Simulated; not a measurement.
**Quasiparticle gap of Sr2Ta2O7 (Cmcm)**

Wanted: the gap of Sr2Ta2O7 (Cmcm) with a many-body correction, and the time that it takes.

Method: LDA, then G0W0 on it, plane waves, PAW.

## (1) The structure

Symmetry: Cmcm, No. 63, orthorhombic system. Conventional cell: a = 3.961 Å, b = 27.373 Å, c = 5.711 Å, α = 90.00°, β = 90.00°, γ = 90.00°. Sr has 6 O at 2.49 to 2.58 Å nearest. Nearest to Sr lie 12 O at 2.62 to 2.86 Å. Nearest to Ta lie 6 O at 1.87 to 2.15 Å. Nearest to Ta lie 6 O at 1.91 to 2.07 Å. Nearest to O lie 2 Ta at 2.07 Å and 4 Sr at 2.84 Å. O has 2 Ta at 1.99 Å and 3 Sr at 2.73 to 2.86 Å nearest. Farther neighbours and most contacts between anions are not listed.

The cell and positions are those that the Materials Project relaxed with its own functionals (PBE, PBE+U or r2SCAN), kept fixed. Spin-orbit coupling is left out unless a step names it. The default PAW set here is soft_2. Its files were made with PBE.

## (2) The LDA band structure

Levels along a band path and on the mesh show where this functional puts the band edges.

This step: DFT, LDA, plane waves, PAW.

The input, input.yaml:

```yaml
crystal:
  lattice:
    - [1.98040119, -13.6865885, 0.0]
    - [1.98040119, 13.6865885, 0.0]
    - [0.0, 0.0, 5.7114251]
  atoms:
    - { symbol: Sr, position: [0.28630084, 0.71369916, 0.75] }
    - { symbol: Sr, position: [0.71369916, 0.28630084, 0.25] }
    - { symbol: Sr, position: [0.44684556, 0.55315444, 0.25] }
    - { symbol: Sr, position: [0.55315444, 0.44684556, 0.75] }
    - { symbol: Ta, position: [0.84052799, 0.15947201, 0.25] }
    - { symbol: Ta, position: [0.15947201, 0.84052799, 0.75] }
    - { symbol: Ta, position: [0.94508996, 0.05491004, 0.75] }
    - { symbol: Ta, position: [0.05491004, 0.94508996, 0.25] }
    - { symbol: O, position: [0.0, 0.0, 0.0] }
    - { symbol: O, position: [0.0, 0.0, 0.5] }
    - { symbol: O, position: [0.54672489, 0.45327511, 0.25] }
    - { symbol: O, position: [0.45327511, 0.54672489, 0.75] }
    - { symbol: O, position: [0.90089705, 0.09910295, 0.0081092] }
    - { symbol: O, position: [0.09910295, 0.90089705, 0.9918908] }
    - { symbol: O, position: [0.09910295, 0.90089705, 0.5081092] }
    - { symbol: O, position: [0.90089705, 0.09910295, 0.4918908] }
    - { symbol: O, position: [0.79384552, 0.20615448, 0.48829209] }
    - { symbol: O, position: [0.20615448, 0.79384552, 0.51170791] }
    - { symbol: O, position: [0.20615448, 0.79384552, 0.98829209] }
    - { symbol: O, position: [0.79384552, 0.20615448, 0.01170791] }
    - { symbol: O, position: [0.35098329, 0.64901671, 0.25] }
    - { symbol: O, position: [0.64901671, 0.35098329, 0.75] }
kpoints:
  mp_grid: { grid: [6, 6, 4] }
  band_path:
    path:
      - [[0.0, 0.0, 0.0], [-0.5, 0.5, 0.0], [-0.25523427, 0.74476573, 0.0]]
      - [[0.25523427, 0.25523427, 0.0], [0.0, 0.0, 0.0], [0.0, 0.0, 0.5], [0.25523427, 0.25523427, 0.5]]
      - [[-0.25523427, 0.74476573, 0.5], [-0.5, 0.5, 0.5], [-0.5, 0.5, 0.0]]
      - [[0.0, 0.0, 0.0], [0.0, 0.5, 0.0], [0.0, 0.5, 0.5], [0.0, 0.0, 0.5], [-0.5, 0.5, 0.5]]
    npoints: 10
hamiltonian:
  xc: lda
scf:
  occupations: { method: fermi_dirac, width: 0.02 }
  n_extra_bands: 11
output:
  eigenvalues: true
```

Launch:

```
$ dft run input.yaml --threads 24 --pin off --max-ram 82944MiB --backend cuda --events-out ev --progress --plain --runs-dir out --devices 1 --max-vram 78GiB
```

Numbers of over 12 decimals in the logs are rounded to 6 here.

What it wrote:

```text
basis.fft_grid_basis auto: the FFT boxes are laid along the combinations [[1, 1, 0], [0, 1, 0], [0, 0, 1]] of the cell's own vectors, 3.961, 13.829 and 5.711 Å long. The dense box has 27×96×40 points. Along the cell's own vectors, as sized, it would have 96×96×40, 3.56 times as many. Of the 8 symmetry operations that the crystal satisfies within crystal.symmetry.tolerance (time reversal apart; of a slab, those that k [...]
scf.n_extra_bands = 11 over 88 filled bands (N_el = 176.0): the run solves 99 bands
GPUs: using 1 of 1 available (devices: 1).
Engine: dft, aarch64-unknown-linux-gnu
Pseudopotentials: kind: paw
Pseudopotential: Sr, paw, valence charge 10, recommended cutoff 420 eV (normal), Sr.paw
Pseudopotential: Ta, paw, valence charge 13, recommended cutoff 420 eV (normal), Ta.paw
Pseudopotential: O, paw, valence charge 6, recommended cutoff 420 eV (normal), O.paw
Functional definition: SPW92
  exchange = slater_x
  correlation = pw_c
concurrent solve slots: 20 of 24 are kept, ahead of what memory takes: no pass of the eigensolver takes more rounds on 20
device memory: the entry about to start is reckoned to put 18.6 GiB on a device that reports 165.0 GiB free (of which the cap on the GPU budget leaves the run 78.0 GiB)
GPU FFT provider: cuFFT
GPU libraries: cuBLAS 13.8.1, cuFFT 12.4.0, cuSOLVER 12.3.2
GPU matrix products: emulated (plane waves: as basis.precision tells), large ones in fixed point in workspaces of 1.00 GiB
Crystal: 22 atoms, lattice volume = 309.616 Å³
Basis set: ecut = 420 eV, 6073 PW (Γ), FFT grids on a1+a2, a2, a3
Bands: 99, of which v1, the nominal top of the filled ones, is band 88 counted from 1 (87 counted from 0)
Symmetry: 8 space group operations
Space group: Cmcm (ITA 63), of the structure as read, at distance tolerance 6.8e-5 Å
k-points: 39 of 144
Non-local potential: Sr, projectors of the file, l = 0: 3, l = 1: 2, l = 2: 2
Non-local potential: Ta, projectors of the file, l = 0: 3, l = 1: 2, l = 2: 2, l = 3: 1
Non-local potential: O, projectors of the file, l = 0: 2, l = 1: 2, l = 2: 1
PAW form: soft (Blöchl's): semilocal exchange-correlation on the pseudo side does not see the compensation charge
PAW frozen core: Sr, regenerated for the run's functional, and the local potential with it (the file was generated under x = pbe(κ = 0.804, μ = 0.219515), c = pbe(β = 0.066725))
PAW frozen core: Ta, regenerated for the run's functional, and the local potential with it (the file was generated under x = pbe(κ = 0.804, μ = 0.219515), c = pbe(β = 0.066725))
PAW frozen core: O, regenerated for the run's functional, and the local potential with it (the file was generated under x = pbe(κ = 0.804, μ = 0.219515), c = pbe(β = 0.066725))
PAW one-centre angular grid: Sr, 110 points (default); XC on 64 Gauss nodes
PAW one-centre angular grid: Ta, 590 points (default); XC on 64 Gauss nodes
PAW one-centre angular grid: O, 110 points (default); XC on 64 Gauss nodes
Initial density: superposition of atomic densities (neutral atoms: chi_scale 0, normalization atom), corrected by the library's trained network
Initial wavefunctions: pseudopotential atomic-orbital guess
GPU buffer pool allocated for 103680 grid points (all kernels)
GPU transforms: local potential and band sums: pruned to the plane-wave sphere, on 27×96×40
Functional: x = slater, c = lda
SCF iter   1: F=—  HF=-60315.485836 eV  |F-HF|=—  |Δ(HF+E_count)|=         —  Δρ=1.92e-2  dr2=1.19e0  ethr=1.77e-3  ⟨swp⟩=8.3  Hψ=18883  notcnv=0  defer=7
preconditioner: auto → Resta (q_TF=auto, 2.483 Å⁻¹)  ε∞=5.3  [insulator: Δε(μ)=2.575 eV  Ē_g=11.842 eV  σ=0.020 eV  W_gap=1.00  n_scr=78 (ndim 8)  ℏωp=24.6 eV  f_vac=0.075  D(μ)=0.00/eV (n_scr^D=0)  ε∞_Penn≈5.3]
SCF iter   2: F=—  HF=-60315.248984 eV  |F-HF|=—  |Δ(HF+E_count)|=   2.37e-1  Δρ=6.81e-3  dr2=8.00e-2  ethr=6.76e-4  ⟨swp⟩=2.9  Hψ=7217  notcnv=0  defer=205
SCF iter   3: F=—  HF=-60315.230209 eV  |F-HF|=—  |Δ(HF+E_count)|=   1.88e-2  Δρ=2.29e-3  dr2=1.08e-2  ethr=4.54e-5  ⟨swp⟩=2.4  Hψ=6430  notcnv=0  defer=205
SCF iter   4: F=—  HF=-60315.227777 eV  |F-HF|=—  |Δ(HF+E_count)|=   2.43e-3  Δρ=1.02e-3  dr2=2.79e-3  ethr=6.14e-6  ⟨swp⟩=2.1  Hψ=5519  notcnv=0  defer=205
SCF iter   5: F=—  HF=-60315.227213 eV  |F-HF|=—  |Δ(HF+E_count)|=   5.64e-4  Δρ=2.01e-4  dr2=1.65e-4  ethr=1.59e-6  ⟨swp⟩=2.0  Hψ=6227  notcnv=0  defer=205
SCF iter   6: F=—  HF=-60315.227239 eV  |F-HF|=—  |Δ(HF+E_count)|=   2.59e-5  Δρ=9.11e-5  dr2=3.64e-5  ethr=9.35e-8  ⟨swp⟩=2.0  Hψ=5463  notcnv=0  defer=205
SCF iter   7: F=—  HF=-60315.227603 eV  |F-HF|=—  |Δ(HF+E_count)|=   3.65e-4  Δρ=5.32e-5  dr2=1.03e-5  ethr=2.07e-8  ⟨swp⟩=2.0  Hψ=6287  notcnv=0  defer=205
SCF iter   8: F=—  HF=-60315.227602 eV  |F-HF|=—  |Δ(HF+E_count)|=   1.06e-6  Δρ=2.28e-5  dr2=2.13e-6  ethr=5.87e-9  ⟨swp⟩=2.0  Hψ=6171  notcnv=0  defer=205
SCF iter   9: F=—  HF=-60315.227602 eV  |F-HF|=—  |Δ(HF+E_count)|=   1.34e-7  Δρ=5.63e-6  dr2=1.52e-7  ethr=1.21e-9  ⟨swp⟩=2.0  Hψ=5968  notcnv=0  defer=205
SCF iter  10: F=—  HF=-60315.227602 eV  |F-HF|=—  |Δ(HF+E_count)|=   3.50e-8  Δρ=6.67e-6  dr2=1.29e-7  ethr=5.68e-11  ⟨swp⟩=10.3  Hψ=14278  notcnv=0
SCF iter  11: F=-60315.227602 eV  HF=-60315.227602 eV  |F-HF|=2.91e-11  |Δ(HF+E_count)|=   2.84e-8  Δρ=8.00e-7  dr2=2.80e-9  ethr=5.68e-11  ⟨swp⟩=1.0  Hψ=10163  notcnv=0
SCF 1 converged in 11 iterations: F = -60315.227602 eV  dr2 = 2.80e-9
  greatest PAW one-centre occupation: 1.000 electrons in one spin orbital (limit 2), on the Ta atom at site 5 (counted from 0), in its partial waves of l = 0
concurrent solve slots: 23 of 24 are kept, ahead of what memory takes: no pass of the eigensolver takes more rounds on 23
device memory: the entry about to start is reckoned to put 16.3 GiB on a device that reports 165.0 GiB free (of which the cap on the GPU budget leaves the run 78.0 GiB)
NSCF: frozen V_eff on 114 k-points
SCF converged after 11 iterations
Free energy (F): -60315.227602 eV
Harris-Foulkes:  -60315.227602 eV  (|F-HF|=2.91e-11)
Internal energy: -60315.227602 eV  (E = F + TS)
E sigma→0 (E₀):  -60315.227602 eV
Fermi energy:    9.431485 eV
--- Per-component energies (eV) ---
  E_band       = -1197.303850
  E_kinetic    = 4875.390188
  E_local      = -12112.978904  (includes V_loc(G=0)·N_el)
  E_nonlocal   = 1603.097477
  E_hartree    = 4183.760131
  E_xc         = -2568.275868
  E_vxc        = -2768.208128  (∫ρ·V_xc dr)
  E_paw        = -45044.796245  (= ΣΔE_a)
  E_vpaw       = -1162.161679  (= ΣTr[D̂ρ^β])
  E_aug_tail   = 0.035578  (compensation charges beyond the density's cutoff)
  E_ewald      = -11255.029013
  E_core_change = 3.569054  (= ΣΔE_core)
  E_smearing   = -0.000000  (= −TS)
  E_closure    = 0.000000  (closes the sum)
  Σ components = -60315.227602   (vs F -60315.227602, Δ=0.00e0)
--- Band table (eV; the first three rows and the last of 39) ---
  k-point 0: bands = [... 84 lower, 7.4201, 7.4370, 7.5632, 7.9636, 10.8634, 11.2759, 11.2837, 11.6405, ... 7 higher]
  k-point 1: bands = [... 84 lower, 7.1696, 7.2556, 7.4411, 7.7428, 11.0546, 11.2726, 11.6394, 11.8603, ... 7 higher]
  k-point 2: bands = [... 84 lower, 7.1573, 7.1573, 7.3884, 7.3884, 11.1992, 11.1992, 11.8285, 11.8285, ... 7 higher]
  k-point 38: bands = [... 84 lower, 7.0911, 7.0911, 7.3127, 7.3127, 11.2270, 11.2270, 11.7529, 11.7529, ... 7 higher]
```

It took 3.6 s on 1 × NVIDIA GB200 (shared by 2 runs) with 24 threads of Arm Neoverse V2, shared host; peak memory 1.1 GiB.

Reading the cycles: dr2 is the Hartree energy of the density residual (eV), the measure of convergence; HF is the Harris–Foulkes estimate of the energy, which meets the free energy F at convergence.

Numbers from this step:

- filled bands: 88
- gap: 2.900 eV
- valence top at: Γ
- conduction bottom at: Γ
- least direct gap: 2.900 eV

Over mesh and path the gap is 2.900 eV, direct, at k = Γ.

The electronic bands at the labelled points (eV, zero at the top of the highest nominally filled band):

```
     point  band 85  band 86  band 87  band 88  band 89  band 90  band 91  band 92
         Γ    -0.54    -0.53    -0.40     0.00     2.90     3.31     3.32     3.68
   halfway    -0.65    -0.51    -0.30    -0.03     2.94     3.32     3.35     3.59
         Y    -0.65    -0.51    -0.21    -0.08     2.98     3.32     3.39     3.51
   halfway    -0.57    -0.50    -0.29    -0.05     3.49     3.79     4.10     4.20
        C0    -0.20    -0.16    -0.09    -0.03     3.59     4.45     4.97     5.07
jump to Σ0    -0.20    -0.16    -0.09    -0.03     3.59     4.45     4.97     5.07
   halfway    -0.60    -0.46    -0.45    -0.01     3.42     3.86     4.16     4.28
         Γ    -0.54    -0.53    -0.40     0.00     2.90     3.31     3.32     3.68
   halfway    -0.79    -0.71    -0.52    -0.22     3.09     3.31     3.68     3.90
         Z    -0.81    -0.81    -0.58    -0.58     3.24     3.24     3.87     3.87
   halfway    -0.69    -0.69    -0.46    -0.46     4.04     4.04     4.39     4.39
        A0    -0.32    -0.32    -0.18    -0.18     4.96     4.96     5.12     5.12
jump to E0    -0.32    -0.32    -0.18    -0.18     4.96     4.96     5.12     5.12
   halfway    -0.70    -0.70    -0.50    -0.50     3.98     3.98     4.33     4.33
         T    -0.87    -0.87    -0.65    -0.65     3.26     3.26     3.79     3.79
   halfway    -0.79    -0.61    -0.49    -0.29     3.09     3.24     3.82     3.93
         Y    -0.65    -0.51    -0.21    -0.08     2.98     3.32     3.39     3.51
 jump to Γ    -0.54    -0.53    -0.40     0.00     2.90     3.31     3.32     3.68
   halfway    -0.61    -0.48    -0.41    -0.01     3.42     3.83     4.12     4.25
         S    -0.20    -0.16    -0.09    -0.02     3.58     4.46     4.97     5.07
   halfway    -0.31    -0.26    -0.19    -0.10     4.11     4.69     5.06     5.09
         R    -0.32    -0.32    -0.18    -0.18     4.96     4.96     5.13     5.13
   halfway    -0.69    -0.69    -0.47    -0.47     4.01     4.01     4.36     4.36
         Z    -0.81    -0.81    -0.58    -0.58     3.24     3.24     3.87     3.87
   halfway    -0.82    -0.82    -0.61    -0.61     3.25     3.25     3.83     3.83
         T    -0.87    -0.87    -0.65    -0.65     3.26     3.26     3.79     3.79
```

[end of part 1 of 2]

[Paths, hosts, dates, memory and timing lines, banners, echoed tables and standing remarks are left out of the program output.]

[Logs are printed without paths, hosts, clocks, repeated set-up lines and the standing remarks that a program may print on its own settings, such as how far it seeks lower states.]

[Runs of the session that timed out or met a known fault of the program may be left out.]

[Cells called generated may have been cut or substituted from an entry of the Crystallography Open Database or the Materials Project.]

[Hosts, paths, dates, database ids (printed as entryN), source tags and the programs' standing remarks are cut or masked in the printed files.]

[Where an RPA ε∞ is given, it is that of the G0W0 mesh and is not shown converged in it. Names of k-points follow the symmetry that the program found, which can be lower than the space group named. Band edges on a path are those of the sampled points; other points can move an edge, and change direct to indirect where valleys lie close.]

[Hybrid gaps are those of their k-mesh and are not shown converged in it.]
